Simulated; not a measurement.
# The substitutional impurity W_Ga in GaN (F-43m) at charge 0, part 2 of 2

Wanted: the geometry of W_Ga at charge 0 in GaN (F-43m), and the states that it brings. We take a cell of 54 host atoms with 1 Ga taken out and 1 W put in.

Plane-wave PAW DFT, r2SCAN; relaxation and single points of a defect supercell.

So far: The starting structure; Relaxing the atoms, r2SCAN.

### Step 3. Levels and charges at this geometry

Level of this step: plane-wave PAW DFT, r2SCAN; single point of a neutral defect supercell on the structure relaxed with r2SCAN; PAW set soft_1.

This run also reports how far each state near the gap is spread, and the spin density at the nuclei.

The input, q0_M3.point/input.yaml:

```yaml
crystal:
  checkpoint: "../q0_M3.relax.run"
  host: checkpoint
basis:
  ecutwfc: 500
  xc_grid: 2
hamiltonian:
  xc: r2scan
  pseudopotentials: { kind: paw, paw: { folder: soft_1 } }
kpoints:
  mp_grid: { grid: [2, 2, 2], shift: [0.5, 0.5, 0.5] }
magnetization:
  spin_polarized: true
  initial_magnetization: 3
  spin_locking: { lock_magnetization: hard }
scf:
  occupations: { method: fermi_dirac, width: 0.01 }
  max_iter: 100
output:
  forces: true
  eigenvalues: true
  charged_corrections:
    epsilon: 6.0
    static_epsilon: 10.56
    defect_position: [0.333333, 0.666667, 0.666667]
  eigenstates: { localisation: true }
  populations: true
  efg: {}
checkpoint:
  read: "../q0_M3.relax.run"
  write: "../q0_M3.point.run"
  compress: false
  write_wavefunctions: false
  write_every: 100000
```

On the command line:

```sh
> dft run input.yaml --threads 4 --pin off --max-ram 15073MiB --backend cpu --events-out ev --progress --plain --runs-dir out
```

Numbers of over 12 decimals in the logs are rounded to 6 here.

The program printed:

```text
[...]
crystal.checkpoint: the structure is that of <dir>, a `relax` run, at its step 5: its result, under r2scan at a charge of 0 e; 54 atoms read, 1 with a starting moment; crystal.structure_sha256 for this input is
W: output.efg is read without spin–orbit coupling, which moves field gradients at and beside such atoms by some per cent and up to a factor of two; PAW files take it under magnetization.noncollinear and magnetization.spin_orbit
[...]
Crystal: 54 atoms, lattice volume = 614.353 Å³
Basis set: ecut = 500 eV, 15593 PW (Γ), exchange–correlation on 144×144×144 points (8 copies of the dense FFT grid, shifted against one another)
Bands: 299, of which v1, the nominal top of the filled ones, is band 244 counted from 1 (243 counted from 0)
Symmetry: 1 space group operations
[...]
k-points: 4 of 8 (time reversal used)
[...]
Stability of the state it starts from, as read at its close in the collinear treatment: not read, because the mixer in use, unlike msr1, does not test its closes by its own steps (another_mixer); its run was given moments
Starting moments: Σ|m| = 3 μB on 1 of 54 sites; this step starts from the density that it was given
[...]
SCF iter   2: F=-119365.655215 eV  HF=-119365.655215 eV  |F-HF|=4.02e-9  |Δ(HF+E_count)|=   6.17e-9  Δρ=7.09e-7 (↑7.09e-7 ↓6.99e-7)  dr2=1.31e-8  dr2_τ=7.27e-11  dr2_m=7.49e-12  M=3.000 μB ∫|m|=3.138 μB  ethr=4.46e-12  ⟨swp⟩=2.9  Hψ=4864  notcnv=0
SCF 1 converged in 2 iterations: F = -119365.655215 eV  dr2 = 1.31e-8
[...]
this state was not tested for a lower state beside it, because the mixer in use, unlike msr1, does not test its closes by its own steps (another_mixer; see scf.mixing.algorithm and scf.lower_state_search)
SCF converged after 2 iterations
Magnetization: 3.0000 μB (245.0000 up, 242.0000 down)
Absolute magnetization: 3.1261 μB (∫|ρ↑−ρ↓|, with the PAW one-centre terms)
[...]
Per-site moments (μB) at R_I (Å): [(0.00132878, 0.802536), (0.00520198, 0.802478), (0.00108395, 0.802983), [... 51 left out ...]
Free energy (F): -119365.655215 eV
[...]
Internal energy: -119365.655215 eV  (E = F + TS)
E sigma→0 (E₀):  -119365.655215 eV
Fermi energy:    12.747154 (↑ 13.135377, ↓ 11.064136) eV
[...]
--- Forces (eV/Å), atoms counted from 1 ---
  atom   1  Ga    -0.00374809    -0.00026996    -0.00173725
  atom   2  N     -0.00002747     0.00048829    -0.00162330
  [... 10 atoms left out ...]
  atom  13  Ga     0.00277989     0.00062568     0.00438959
  [... 4 atoms left out ...]
  atom  18  N     -0.00129339     0.00056560     0.00035131
  [... 6 atoms left out ...]
  atom  25  Ga     0.00239747     0.00661352    -0.00325221
  [... 4 atoms left out ...]
  atom  30  N      0.00013866    -0.00097459     0.00203387
  atom  31  Ga     0.00064058    -0.00362644     0.00183905
  [... 2 atoms left out ...]
  atom  34  N      0.00164259     0.00059964    -0.00110219
  atom  35  W      0.01187398    -0.00354407    -0.00327641
  atom  36  N      0.00125860     0.00286444     0.00399417
  [... 10 atoms left out ...]
  atom  47  Ga    -0.00188198     0.00625273     0.00271129
  [... 5 atoms left out ...]
  atom  53  Ga     0.00431038    -0.00043359     0.00115724
  [... 1 atom left out ...]
  max |Σ_I F_I| component: 6.88e-3 eV/Å
--- PAW observables at the nuclei: V_zz in 10²¹ V/m², potentials from the cell's mean, atoms counted from 1 ---
  [... 24 lines on atoms farther from the defect left out ...]
  atom  13  Ga V_zz =    +1.877005   η = 0.6689   by run symmetry: allowed
            electrostatic potential = -4135.637807 V   contact ρ = 191345.674396 e/Å³   contact ρ_s (e/Å³): all electrons +1.330425, valence +1.301376
  [... 8 lines on atoms farther from the defect left out ...]
  atom  18  N  V_zz =    -1.380842   η = 0.1715   by run symmetry: allowed
[...]
atom  25  Ga V_zz =    +1.933249   η = 0.6550   by run symmetry: allowed
[...]
atom  30  N  V_zz =    -1.423658   η = 0.1849   by run symmetry: allowed
[...]
atom  31  Ga V_zz =    +2.038393   η = 0.4738   by run symmetry: allowed
[...]
atom  34  N  V_zz =    -1.428446   η = 0.1858   by run symmetry: allowed
[...]
atom  35  W  V_zz =    +8.413715   η = 0.0979   by run symmetry: allowed
[...]
atom  36  N  V_zz =    -1.371755   η = 0.0268   by run symmetry: allowed
[...]
atom  47  Ga V_zz =    +1.921333   η = 0.6544   by run symmetry: allowed
[...]
atom  53  Ga V_zz =    +2.030495   η = 0.4603   by run symmetry: allowed
[...]
--- Band table (eV; the first three rows and the last of 8) ---
[...]
[... further k-points left out ...]
--- Löwdin populations: 54 sites ---
  site symbol       q [e]    m [muB]
     0     Ga     12.1668     0.0071
     1      N      5.8063     0.0062
  [... 10 atoms left out ...]
    12     Ga     12.1971     0.0399
  [... 4 atoms left out ...]
    17      N      5.7582     0.0209
  [... 6 atoms left out ...]
    24     Ga     12.1972     0.0401
  [... 4 atoms left out ...]
    29      N      5.7560     0.0189
    30     Ga     12.1952     0.0369
  [... 2 atoms left out ...]
    33      N      5.7558     0.0188
    34      W     12.8326     2.0252
    35      N      5.7437     0.0172
  [... 10 atoms left out ...]
    46     Ga     12.1981     0.0415
  [... 5 atoms left out ...]
    52     Ga     12.1960     0.0381
  [... 1 atom left out ...]
  spilling = 0.001812 (of n_electrons = 487.000000)
```

Elapsed: 94 s, on 4 threads of Arm Neoverse V2, shared host; peak memory 5 GiB.

States next to the filling edge at the first k-point, on the run's own zero (eigenstates.tsv). The participation number counts the atoms that a state is spread over, of 54; bands count from 0.

```tsv
spin	band	energy (eV)	occupation	participation	largest share on	share
down	236	8.916	1.00	31.7	N38	0.07
down	237	8.918	1.00	31.2	N6	0.05
down	238	9.117	1.00	34.7	N20	0.05
down	239	9.118	1.00	34.6	N46	0.04
down	240	9.563	1.00	30.8	N2	0.05
down	241	9.563	1.00	30.8	N40	0.05
down	242	12.558	0.00	53.2	N10	0.02
down	243	13.626	0.00	4.0	W35	0.49
down	244	13.631	0.00	4.0	W35	0.49
down	245	13.720	0.00	10.9	W35	0.27
down	246	14.050	0.00	9.1	W35	0.30
up	239	9.088	1.00	34.5	N46	0.04
up	240	9.539	1.00	30.2	N2	0.05
up	241	9.540	1.00	30.2	N40	0.05
up	242	11.611	1.00	2.9	W35	0.57
up	243	11.613	1.00	2.9	W35	0.57
up	244	12.442	1.00	52.4	W35	0.04
up	245	13.325	0.00	8.1	W35	0.32
up	246	13.400	0.00	7.0	W35	0.34
up	247	13.418	0.00	7.0	W35	0.34
up	248	14.275	0.00	48.9	W35	0.05
up	249	14.463	0.00	45.6	Ga37	0.04
```

Under r2SCAN at the first k-point of a 2×2×2 shifted mesh, the highest filled state is spin up, spread over 52 of 54 atoms, and the lowest empty one, 0.12 eV above it, is spin down, spread over 53 of 54 atoms.

Valence electrons by atom (Löwdin), nearest atoms first, with the excess over far atoms of the same element, which can also hold differences between inequivalent host sites (the log counts sites from 0):

```tsv
atom	distance from the centre (Å)	electrons	excess
W35	0.02	12.833	-
N30	2.01	5.756	-0.052
N18	2.01	5.758	-0.050
N34	2.02	5.756	-0.052
N36	2.02	5.744	-0.064
Ga47	3.20	12.198	0.031
Ga53	3.20	12.196	0.029
Ga25	3.20	12.197	0.030
```

The largest moments in the atoms' spheres: W35 0.94, N36 0.02, N18 0.02, N30 0.02, N34 0.02, N42 0.02 μB.

Contact couplings A = (2/3) μ0 ge μB gN μN ρs / (2S h), for each element's most abundant magnetic isotope:

```tsv
atom	isotope	distance from the centre (Å)	contact spin density (e/Å³)	A (MHz)
Ga29	69Ga	3.22	1.36	72.1
Ga33	69Ga	3.22	1.36	72.1
Ga17	69Ga	3.22	1.36	72.1
Ga31	69Ga	3.20	1.34	71.4
Ga23	69Ga	3.20	1.34	71.3
Ga13	69Ga	3.20	1.33	70.7
Ga5	69Ga	3.21	1.33	70.7
Ga53	69Ga	3.20	1.33	70.7
Ga25	69Ga	3.20	1.33	70.5
Ga21	69Ga	3.21	1.33	70.5
```

From the caveats of place-levels on the r2SCAN run of this state at a 2×2×2 shifted mesh, each cut to its opening words:

- charge 0 (3 μB): a band-filling correction moves a carrier to the host's band edge, which changes its energy by -0.708 eV
- charge 0 (3 μB): its moments are held at its close (magnetization.spin_locking), by a field of 0.189 eV a Bohr magneton, and its energy and levels are of the state that this [...]
- charge 0 (3 μB): flagged: stability check not made

### Step 4. Results

```
charge                                                                 : 0
total moment                                                           : 3.00 μB, locked in the input
energy gained in the first finished relaxation of this state as set up : 1.64 eV, from the randomly displaced start
largest displacement from the ideal sites                              : 0.08 Å
neighbours of W35                                                      : N 2.00, N 2.02, N 2.02, N 2.02, Ga 3.18, Ga 3.19, Ga 3.19, Ga 3.20, Ga 3.20, Ga 3.20, Ga 3.20, Ga 3.21, Ga 3.21, Ga 3.23 Å
move of W35 off its site                                               : 0.02 Å
highest filled state at the first k-point                              : spin up, spread over 52 of 54 atoms
lowest empty state at the first k-point                                : 0.12 eV above it, spin down, spread over 53 of 54 atoms
```

What this shows: At charge 0 the cell relaxes by 1.64 eV from its start (a figure that depends in part on that start) in its first finished relaxation; after the last one (r2SCAN) atoms stand up to 0.08 Å from the ideal sites; at the first k-point the highest filled state is spread over 52 of 54 atoms and the lowest empty one lies 0.12 eV above it. place-levels (r2SCAN) holds charge 0 at 3 μB (lowest) and 1 μB (0.10 eV over the lowest), and puts (+1/0) at 2.25 eV (with band filling) and (0/−1) at 2.73 eV (with band filling) above the valence top, with a gap of 2.17 eV. The energy fell by 1.640 eV from the randomly displaced start; against the sites as typed, N36 ends farthest off, by 0.08 Å, once the mean shift is taken out. Under r2SCAN at a 2×2×2 shifted mesh, the place-levels run that reads this state adds a band-filling term of -0.71 eV, which it does where it finds carriers beyond a band edge of the host. What this leaves open: r2SCAN makes the gap too small and tends to spread out bound carriers; spin–orbit coupling, which can matter with heavy atoms, is left out.

[Logs are printed without paths, hosts, clocks, repeated set-up lines and the standing remarks that a program may print on its own settings, such as how far it seeks lower states.]

[Hosts, paths, dates, database ids (printed as entryN), source tags and the programs' standing remarks are cut or masked in the printed files.]

[A defect's name tells the site on which it was built; relaxed atoms can leave that site.]

[For some hosts the program warned that the k-mesh of the response run may be too coarse for force constants and the static dielectric constant; such warnings are not shown here.]
